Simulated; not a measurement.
# Bands by layer and vacuum level of the (111) face of CsCl-type NbRu (slab Nb6Ru5)

How far below the vacuum do the levels of the (111) face of CsCl-type NbRu (slab Nb6Ru5) lie, and where along the normal do they sit?

Calculated with an electronic-structure code; DFT, PBEsol, plane-wave PAW, default files, scalar-relativistic, in the first sound run; inputs show where later runs differ.

## Step 1: The structure

The cell holds 11 atoms: 6 Nb and 5 Ru. Cell: a = 4.503 Å, b = 4.503 Å, c = 25.191 Å, α = 90.0°, β = 90.0°, γ = 60.0°. It derives from NbRu. How the cell was made: not stoichiometric; both faces alike. Regions: L1, 1 atom (1 Nb); L2, 1 atom (1 Ru); L3, 1 atom (1 Nb); mid, 3 atoms (2 Nb and 1 Ru); rest, 5 atoms (3 Ru and 2 Nb). Vacuum lies along c.

## Step 2: Relaxation

The cut or typed positions aren't at rest, and spectra shift with geometry, so the relaxation comes first. 5 atoms are held to stand for the bulk.

input.yaml reads:

```yaml
crystal:
  lattice:
    - [4.5028559826, 0.0, 0.0]
    - [2.2514279913, 3.8995876705, 0.0]
    - [0.0, 0.0, 25.1914162855]
  atoms:
    - { symbol: Nb, position: [0.0, 0.0, 0.682431511] }
    - { symbol: Ru, position: [0.333333333, 0.333333333, 0.645945209] }
    - { symbol: Nb, position: [0.666666667, 0.666666667, 0.609458907] }
    - { symbol: Ru, position: [0.0, 0.0, 0.572972604] }
    - { symbol: Nb, position: [0.333333333, 0.333333333, 0.536486302] }
    - { symbol: Ru, position: [0.666666667, 0.666666667, 0.5] }
    - { symbol: Nb, position: [0.0, 0.0, 0.463513698] }
    - { symbol: Ru, position: [0.333333333, 0.333333333, 0.427027396] }
    - { symbol: Nb, position: [0.666666667, 0.666666667, 0.390541093] }
    - { symbol: Ru, position: [0.0, 0.0, 0.354054791] }
    - { symbol: Nb, position: [0.333333333, 0.333333333, 0.317568489] }
kpoints:
  mp_grid: { grid: [12, 12, 1] }
scf:
  occupations: { method: fermi_dirac, width: 0.05 }
  n_extra_bands: 10
hamiltonian:
  xc: pbesol
  pseudopotentials: { kind: paw }
output:
  forces: true
  write_potential: true
  volumetric_format: []
relax:
  f_tol: 0.03
  max_steps: 45
  constraints: [{ sites: [3, 4, 5, 6, 7] }]
```

Launch:

```
dft run input.yaml --threads 4 --pin off --max-ram 14336MiB --backend cpu --events-out ev --progress --plain --runs-dir out
```

Numbers of over 12 decimals in the logs are rounded to 6 here.

What it wrote:

```text
scf.n_extra_bands = 10 over 79 filled bands (N_el = 158.0): the run solves 89 bands
Engine: dft, aarch64-unknown-linux-gnu
Pseudopotentials: kind: paw
Pseudopotential: Nb, paw, valence charge 13, recommended cutoff 420 eV (normal), Nb.paw
Pseudopotential: Ru, paw, valence charge 16, recommended cutoff 420 eV (normal), Ru.paw
Functional definition: PBEsol
  exchange = pbesol_x
  correlation = pbesol_c
Crystal: 11 atoms, lattice volume = 442.343 Å³
Basis set: ecut = 420 eV, 8671 PW (Γ), exchange–correlation on 64×64×360 points (8 copies of the dense FFT grid, shifted against one another)
Bands: 89, of which v1, the nominal top of the filled ones, is band 79 counted from 1 (78 counted from 0)
Symmetry: 12 space group operations
Space group: P-3m1 (ITA 164), of the structure as read, at distance tolerance 7.6e-5 Å
k-points: 19 of 144
Non-local potential: Nb, projectors of the file, l = 0: 3, l = 1: 2, l = 2: 2, l = 3: 1
Non-local potential: Ru, projectors of the file, l = 0: 3, l = 1: 2, l = 2: 2, l = 3: 1
PAW form: soft (Blöchl's): semilocal exchange-correlation on the pseudo side does not see the compensation charge
PAW frozen core: Nb, regenerated for the run's functional, and the local potential with it (the file was generated under x = pbe(κ = 0.804, μ = 0.219515), c = pbe(β = 0.066725))
PAW frozen core: Ru, regenerated for the run's functional, and the local potential with it (the file was generated under x = pbe(κ = 0.804, μ = 0.219515), c = pbe(β = 0.066725))
PAW one-centre angular grid: Nb, 590 points (default); XC on 64 Gauss nodes
PAW one-centre angular grid: Ru, 590 points (default); XC on 64 Gauss nodes
Initial density: superposition of atomic densities (neutral atoms: chi_scale 0, normalization atom), corrected by the library's trained network
Initial wavefunctions: pseudopotential atomic-orbital guess
Functional: x = pbesol(κ = 0.804, μ = 0.123457), c = pbesol(β = 0.046)
SCF iter   1: F=—  HF=-56050.520913 eV  |F-HF|=—  |Δ(HF+E_count)|=         —  Δρ=9.16e-3  dr2=3.73e0  ethr=1.77e-3  ⟨swp⟩=9.5  Hψ=8096  notcnv=0
preconditioner: auto → LDOS  [metal: Δε(μ)=0.003 eV  Ē_g=3.426 eV  σ=0.050 eV  W_gap=0.02  n_scr=96 (ndim 8)  ℏωp=14.8 eV  f_vac=0.516  D(μ)=16.27/eV (n_scr^D=122)  β→1.0]
SCF iter   2: F=—  HF=-56050.418644 eV  |F-HF|=—  |Δ(HF+E_count)|=   1.02e-1  Δρ=3.79e-3  dr2=8.31e-2  ethr=1.77e-3  ⟨swp⟩=2.0  Hψ=2092  notcnv=0
SCF iter   3: F=—  HF=-56050.418958 eV  |F-HF|=—  |Δ(HF+E_count)|=   3.13e-4  Δρ=1.09e-3  dr2=2.87e-2  ethr=5.26e-5  ⟨swp⟩=2.3  Hψ=2783  notcnv=0
SCF iter   4: F=—  HF=-56050.419798 eV  |F-HF|=—  |Δ(HF+E_count)|=   8.40e-4  Δρ=4.84e-4  dr2=5.68e-3  ethr=1.81e-5  ⟨swp⟩=1.5  Hψ=1741  notcnv=0
SCF iter   5: F=—  HF=-56050.420331 eV  |F-HF|=—  |Δ(HF+E_count)|=   5.33e-4  Δρ=1.78e-4  dr2=3.79e-4  ethr=3.59e-6  ⟨swp⟩=2.0  Hψ=1898  notcnv=0
SCF iter   6: F=-56050.420348 eV  HF=-56050.420348 eV  |F-HF|=3.28e-9  |Δ(HF+E_count)|=   1.67e-5  Δρ=3.58e-5  dr2=9.72e-6  ethr=1.42e-8  ⟨swp⟩=12.7  Hψ=17806  notcnv=0
SCF 1 converged in 6 iterations: F = -56050.420348 eV  dr2 = 9.72e-6
  greatest PAW one-centre occupation: 0.999 electrons in one spin orbital (limit 2), on the Ru atom at site 9 (counted from 0), in its partial waves of l = 0
relax step   1: F+E_penalty+E_count = -56050.42034777 eV  Δ(F+E_penalty+E_count) = +0.000e0 eV  max|allowed force component| = 2.371e0 eV/Å  Δτ_max = 0.0000 Å  (6 SCF iters, dr2 threshold 2.25e-5 eV, accepted)
Initial density: handed on by an earlier stage of this run
Initial wavefunctions: those handed on with the density
iter 1 solved again at ethr=6.53e-4 eV; its pass at ethr=3.10e-3 eV (dr2=1.03e0 eV) is discarded
SCF iter   1: F=—  HF=-56051.587825 eV  |F-HF|=—  |Δ(HF+E_count)|=         —  Δρ=1.31e-2  dr2=1.07e0  ethr=6.53e-4  ⟨swp⟩=1.8  Hψ=6260  notcnv=0
preconditioner: auto → LDOS  [metal: Δε(μ)=0.004 eV  Ē_g=3.531 eV  σ=0.050 eV  W_gap=0.02  n_scr=96 (ndim 8)  ℏωp=14.8 eV  f_vac=0.529  D(μ)=11.44/eV (n_scr^D=82)  β→1.0]
SCF iter   2: F=—  HF=-56051.483233 eV  |F-HF|=—  |Δ(HF+E_count)|=   1.05e-1  Δρ=3.94e-3  dr2=1.98e-1  ethr=6.53e-4  ⟨swp⟩=3.4  Hψ=2603  notcnv=0
SCF iter   3: F=—  HF=-56051.464539 eV  |F-HF|=—  |Δ(HF+E_count)|=   1.87e-2  Δρ=1.78e-3  dr2=4.06e-2  ethr=1.25e-4  ⟨swp⟩=2.8  Hψ=3292  notcnv=0
SCF iter   4: F=—  HF=-56051.459584 eV  |F-HF|=—  |Δ(HF+E_count)|=   4.95e-3  Δρ=4.50e-4  dr2=4.08e-3  ethr=2.57e-5  ⟨swp⟩=2.5  Hψ=3106  notcnv=0
SCF iter   5: F=—  HF=-56051.459593 eV  |F-HF|=—  |Δ(HF+E_count)|=   8.87e-6  Δρ=1.83e-4  dr2=4.21e-4  ethr=2.58e-6  ⟨swp⟩=2.4  Hψ=2803  notcnv=0
SCF iter   6: F=—  HF=-56051.459625 eV  |F-HF|=—  |Δ(HF+E_count)|=   3.22e-5  Δρ=5.38e-5  dr2=1.25e-4  ethr=2.66e-7  ⟨swp⟩=2.4  Hψ=2494  notcnv=0
SCF iter   7: F=-56051.459634 eV  HF=-56051.459634 eV  |F-HF|=2.56e-8  |Δ(HF+E_count)|=   8.75e-6  Δρ=2.45e-5  dr2=6.97e-6  ethr=6.33e-8  ⟨swp⟩=12.2  Hψ=17203  notcnv=0
SCF 2 converged in 7 iterations: F = -56051.459634 eV  dr2 = 6.97e-6
relax step   2: F+E_penalty+E_count = -56051.45963422 eV  Δ(F+E_penalty+E_count) = -1.039e0 eV  max|allowed force component| = 1.079e0 eV/Å  Δτ_max = 0.1965 Å  (7 SCF iters, dr2 threshold 1.00e-4 eV, accepted)
iter 1 solved again at ethr=1.25e-3 eV; its pass at ethr=3.10e-3 eV (dr2=1.98e0 eV) is discarded
SCF iter   1: F=—  HF=-56052.052858 eV  |F-HF|=—  |Δ(HF+E_count)|=         —  Δρ=1.68e-2  dr2=1.93e0  ethr=1.25e-3  ⟨swp⟩=1.4  Hψ=6390  notcnv=0
preconditioner: auto → LDOS  [metal: Δε(μ)=0.071 eV  Ē_g=3.707 eV  σ=0.050 eV  W_gap=0.34  n_scr=96 (ndim 8)  ℏωp=14.8 eV  f_vac=0.542  D(μ)=7.01/eV (n_scr^D=42)  β→1.0]
SCF iter   2: F=—  HF=-56051.984146 eV  |F-HF|=—  |Δ(HF+E_count)|=   6.87e-2  Δρ=8.94e-3  dr2=1.73e0  ethr=1.22e-3  ⟨swp⟩=3.6  Hψ=3372  notcnv=0
SCF iter   3: F=—  HF=-56051.844057 eV  |F-HF|=—  |Δ(HF+E_count)|=   1.40e-1  Δρ=2.42e-3  dr2=7.21e-2  ethr=1.10e-3  ⟨swp⟩=2.3  Hψ=2565  notcnv=0
SCF iter   4: F=—  HF=-56051.835649 eV  |F-HF|=—  |Δ(HF+E_count)|=   8.41e-3  Δρ=8.10e-4  dr2=7.65e-3  ethr=4.56e-5  ⟨swp⟩=2.8  Hψ=3347  notcnv=0
SCF iter   5: F=—  HF=-56051.835000 eV  |F-HF|=—  |Δ(HF+E_count)|=   6.49e-4  Δρ=1.93e-4  dr2=5.19e-4  ethr=4.84e-6  ⟨swp⟩=2.3  Hψ=2440  notcnv=0
SCF iter   6: F=—  HF=-56051.835024 eV  |F-HF|=—  |Δ(HF+E_count)|=   2.37e-5  Δρ=7.79e-5  dr2=8.32e-5  ethr=3.28e-7  ⟨swp⟩=2.1  Hψ=2802  notcnv=0
SCF iter   7: F=-56051.835045 eV  HF=-56051.835050 eV  |F-HF|=4.82e-6  |Δ(HF+E_count)|=   2.60e-5  Δρ=2.94e-5  dr2=9.27e-6  ethr=4.61e-8  ⟨swp⟩=13.8  Hψ=19005  notcnv=0
SCF 3 converged in 7 iterations: F = -56051.835045 eV  dr2 = 9.27e-6
relax step   3: F+E_penalty+E_count = -56051.83504538 eV  Δ(F+E_penalty+E_count) = -3.754e-1 eV  max|allowed force component| = 3.915e-1 eV/Å  Δτ_max = 0.1949 Å  (7 SCF iters, dr2 threshold 7.28e-5 eV, accepted)
[...]
relax step   4: F+E_penalty+E_count = -56051.86043055 eV  Δ(F+E_penalty+E_count) = -2.539e-2 eV  max|allowed force component| = 5.389e-2 eV/Å  Δτ_max = 0.0389 Å  (5 SCF iters, dr2 threshold 2.02e-5 eV, accepted)
SCF iter   1: F=—  HF=-56051.860264 eV  |F-HF|=—  |Δ(HF+E_count)|=         —  Δρ=3.07e-4  dr2=3.92e-4  ethr=5.98e-6  ⟨swp⟩=2.0  Hψ=2515  notcnv=0
preconditioner: auto → LDOS  [metal: Δε(μ)=0.016 eV  Ē_g=3.652 eV  σ=0.050 eV  W_gap=0.08  n_scr=96 (ndim 8)  ℏωp=14.8 eV  f_vac=0.539  D(μ)=7.70/eV (n_scr^D=44)  β→1.0]
SCF iter   2: F=—  HF=-56051.860227 eV  |F-HF|=—  |Δ(HF+E_count)|=   3.74e-5  Δρ=1.31e-4  dr2=1.36e-4  ethr=2.48e-7  ⟨swp⟩=2.1  Hψ=3114  notcnv=0
SCF iter   3: F=—  HF=-56051.860213 eV  |F-HF|=—  |Δ(HF+E_count)|=   1.43e-5  Δρ=4.01e-5  dr2=1.21e-5  ethr=8.64e-8  ⟨swp⟩=2.0  Hψ=2823  notcnv=0
SCF iter   4: F=—  HF=-56051.860777 eV  |F-HF|=—  |Δ(HF+E_count)|=   5.64e-4  Δρ=7.08e-6  dr2=3.45e-7  ethr=7.65e-9  ⟨swp⟩=4.0  Hψ=3913  notcnv=0
SCF iter   5: F=—  HF=-56051.860777 eV  |F-HF|=—  |Δ(HF+E_count)|=   2.11e-7  Δρ=3.74e-6  dr2=1.55e-7  ethr=6.33e-11  ⟨swp⟩=11.5  Hψ=14604  notcnv=0
SCF iter   6: F=-56051.860777 eV  HF=-56051.860777 eV  |F-HF|=4.95e-9  |Δ(HF+E_count)|=   1.29e-8  Δρ=1.52e-6  dr2=2.42e-8  ethr=6.33e-11  ⟨swp⟩=11.3  Hψ=13746  notcnv=0
SCF 5 converged in 6 iterations: F = -56051.860777 eV  dr2 = 2.42e-8
relax step   5: F+E_penalty+E_count = -56051.86077693 eV  Δ(F+E_penalty+E_count) = -3.464e-4 eV  max|allowed force component| = 3.800e-3 eV/Å  Δτ_max = 0.0034 Å  (6 SCF iters, accepted)
NSCF: frozen V_eff on 19 k-points
the band table was solved once a step of the walk had ended and its energy, with any forces and stress, was formed, with the checks that follow a solve (7323 applications of the Hamiltonian). They found nothing against the state; the energy, forces and stress were not computed again (output.eigenvalues in the input reference)
WARN: The output density's exchange-correlation potential varies sharply where the density is thin. Do not read a vacuum level from v_tot or v_xc, or from such a field of the output density. On a cell that repeats whose density bears no net charge and no dipole along the vacuum's axis use v_es (v_loc + v_h of the components); under efield.dipole_correction with no amplitude use v_es + v_field, which holds any externa [...]
SCF converged after 6 iterations
Free energy (F): -56051.860777 eV
Harris-Foulkes:  -56051.860777 eV  (|F-HF|=4.95e-9)
Internal energy: -56051.791970 eV  (E = F + TS)
E sigma→0 (E₀):  -56051.826374 eV
Entropy (-TS):   -0.068807 eV (-6.255 meV/atom)
Fermi energy:    6.301234 eV
--- Per-component energies (eV) ---
  E_band       = -3041.086650
  E_kinetic    = 4933.430097
  E_local      = -216343.575816  (includes V_loc(G=0)·N_el)
  E_nonlocal   = 2453.301777
  E_hartree    = 105071.893766
  E_xc         = -1988.367872
  E_vxc        = -2460.378642  (∫ρ·V_xc dr)
  E_paw        = -35104.613457  (= ΣΔE_a)
  E_vpaw       = -1767.671676  (= ΣTr[D̂ρ^β])
  E_aug_tail   = -0.000932  (compensation charges beyond the density's cutoff)
  E_ewald      = 84923.741733
  E_core_change = 2.398733  (= ΣΔE_core)
  E_smearing   = -0.068807  (= −TS)
  E_closure    = -0.000000  (closes the sum)
  Σ components = -56051.860777   (vs F -56051.860777, Δ=0.00e0)
--- Forces (eV/Å), atoms counted from 1 ---
  atom   1  Nb     0.00000000     0.00000000     0.00379988
  atom   2  Ru     0.00000000    -0.00000000    -0.00318112
  atom   3  Nb     0.00000000     0.00000000     0.00217632
  atom   4  Ru     0.00000000    -0.00000000    -0.91651314
  atom   5  Nb     0.00000000     0.00000000     0.30070465
  atom   6  Ru     0.00000000     0.00000000     0.00000000
  atom   7  Nb     0.00000000    -0.00000000    -0.30070465
  atom   8  Ru     0.00000000     0.00000000     0.91651314
  atom   9  Nb     0.00000000    -0.00000000    -0.00217632
  atom  10  Ru     0.00000000     0.00000000     0.00318112
  atom  11  Nb     0.00000000    -0.00000000    -0.00379988
  max |Σ_I F_I| component: 4.60e-17 eV/Å
--- Band table (eV; the first three rows and the last of 19) ---
  k-point 0: bands = [... 75 lower, 4.2585, 4.2681, 6.4483, 6.4483, 6.4547, 6.8388, 6.8388, 6.8770, ... 6 higher]
  k-point 1: bands = [... 75 lower, 4.4937, 4.5670, 6.4343, 6.4592, 6.4780, 6.6363, 6.7362, 6.8271, ... 6 higher]
  k-point 2: bands = [... 75 lower, 4.8277, 4.9862, 6.2757, 6.4176, 6.4840, 6.5037, 6.6067, 6.6611, ... 6 higher]
  k-point 18: bands = [... 75 lower, 5.3398, 5.3398, 5.8746, 5.8746, 5.9623, 6.2875, 6.5785, 6.5785, ... 6 higher]
--- Relaxed structure (5 steps of the walk, 5 accepted, 0 SCFs on fresh bases) ---
  F+E_penalty+E_count = -56051.86077693 eV   max|allowed force component| = 3.800e-3 eV/Å
  atoms:
    - { symbol: Nb, position: [-2.270910732011575e-17, -2.2709107320115746e-17, 0.669387] }
    - { symbol: Ru, position: [0.333333, 0.333333, 0.637174] }
    - { symbol: Nb, position: [0.666667, 0.666667, 0.616200] }
    - { symbol: Ru, position: [-2.270910732011575e-17, -2.2709107320115746e-17, 0.572972604] }
    - { symbol: Nb, position: [0.333333, 0.333333, 0.536486302] }
    - { symbol: Ru, position: [0.666667, 0.666667, 0.500000] }
    - { symbol: Nb, position: [-2.270910732011575e-17, -2.2709107320115746e-17, 0.463514] }
    - { symbol: Ru, position: [0.333333, 0.333333, 0.427027] }
    - { symbol: Nb, position: [0.666667, 0.666667, 0.383800] }
    - { symbol: Ru, position: [-2.270910732011575e-17, -2.2709107320115746e-17, 0.362826] }
    - { symbol: Nb, position: [0.333333, 0.333333, 0.330613] }
```

It took 65 s on 4 threads of Arm Neoverse V1, shared host; peak memory 1.5 GiB; 4.3 min of CPU time.

Relaxation path:

```tsv
step	energy less that of the first step (eV)	largest force component (eV/Å)
1	0.0000	2.3714
2	-1.0393	1.0790
3	-1.4147	0.3915
4	-1.4401	0.0539
5	-1.4404	0.0038
```

The run keeps the 12 symmetry operations that it works with, so distortions that break them were not tested.

The atoms that moved most (Å):

```tsv
atom	dx	dy	dz	length
Nb1	0.000	0.000	-0.329	0.329
Nb11	0.000	0.000	0.329	0.329
Ru2	0.000	0.000	-0.221	0.221
Ru10	0.000	0.000	0.221	0.221
Nb9	0.000	0.000	-0.170	0.170
Nb3	0.000	0.000	0.170	0.170
```

Numbers from this step:

```yaml
free_energy: -56051.8608 eV
energy_at_zero_smearing: -56051.8264 eV
smearing_term_ts: 0.06881 eV
fermi_energy: 6.301 eV
symmetry_operations: 12
work_function_upper_face: 3.175 eV
work_function_lower_face: 3.175 eV
```

The relaxation ends 131 meV an atom lower, with a largest force component of 0.0038 eV/Å on the free atoms.

(Continued in part 2 of 3.)

[Logs are printed without paths, hosts, clocks, repeated set-up lines and the standing remarks that a program may print on its own settings, such as how far it seeks lower states.]

[Hosts, paths, dates, database ids (printed as entryN), source tags and the programs' standing remarks are cut or masked in the printed files.]

[Maps of the electrostatic potential energy from the program leave out the sawtooth potential of an applied field or a dipole correction, so their vacuum need not be flat; work functions include it.]
